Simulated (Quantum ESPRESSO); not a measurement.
# Calculated records

### Bands by layer and vacuum level of monolayer H-MoSe2, strain -4 %

The cell holds 3 atoms: 2 Se and 1 Mo. Cell: a = 3.160 Å, b = 3.160 Å, c = 18.226 Å, α = 90.0°, β = 90.0°, γ = 120.0°. It derives from MoSe2. How the cell was made: sheets cut from a layered crystal; 1 sheet; biaxial strain (%): -4.; then relaxed. Regions: L1, 1 atom (1 Se); L2, 1 atom (1 Mo); L3, 1 atom (1 Se). Vacuum lies along c.

- method: DFT, PBEsol, plane waves, ultrasoft GBRV pseudopotentials, scalar-relativistic
- program: Quantum ESPRESSO 7.5
- settings of one run: cutoff 544.2 eV, 12×12×1 k-mesh, fd occupations, smearing width 0.02 eV, gbrv-pbesol-1.5, 21 bands, spectral half width 0.15 eV, supercell matrix ([1, 0, 0], [0, 1, 0], [0, 0, 1]), weights of the smooth orbitals' plane-wave coefficients, renormalised
- notes: The affinity uses the Kohn–Sham gap, which is too small, so the true affinity is lower and the true ionisation potential usually higher.
- ionisation potential: 5.23 eV
- electron affinity (Kohn–Sham): 3.78 eV

The valence top of monolayer H-MoSe2, strain -4 % lies 5.23 eV below the vacuum and the lowest empty level 3.78 eV. The gap on the path is indirect, from K to a point between K and Γ.

Measured cost of this study's runs, whether or not they are used above (MoSe2, 3 atoms, cutoff 544.2 eV), on shared hosts:

| program | run | level | k-mesh | hardware | wall time |
| --- | --- | --- | --- | --- | --- |
| Quantum ESPRESSO's pw.x | relaxation of atoms | PBEsol+D3(BJ) | 12×12×1 | 4 MPI ranks of Intel Xeon Platinum 8375C at 2.90GHz (Ice Lake) | 46 s |
| Quantum ESPRESSO's pw.x | SCF | PBEsol | 12×12×1 | 4 MPI ranks of Intel Xeon Platinum 8375C at 2.90GHz (Ice Lake) | 16 s |
| Quantum ESPRESSO's pp.x and average.x | post-processing | PBEsol | 12×12×1 | 1 thread of Intel Xeon Platinum 8375C at 2.90GHz (Ice Lake) | 2.8 s |
| Quantum ESPRESSO's pw.x | bands at fixed density | PBEsol | – | 4 MPI ranks of Intel Xeon Platinum 8375C at 2.90GHz (Ice Lake) | 22 s |

Each time is that of one step. Some steps read the files of earlier runs, which need not all be listed here.

[Hosts, paths, dates, database ids (printed as entryN), source tags and the programs' standing remarks are cut or masked in the printed files.]

[Maps of the electrostatic potential energy from the unnamed code leave out the sawtooth potential of an applied field or a dipole correction, so their vacuum need not be flat; work functions include it.]
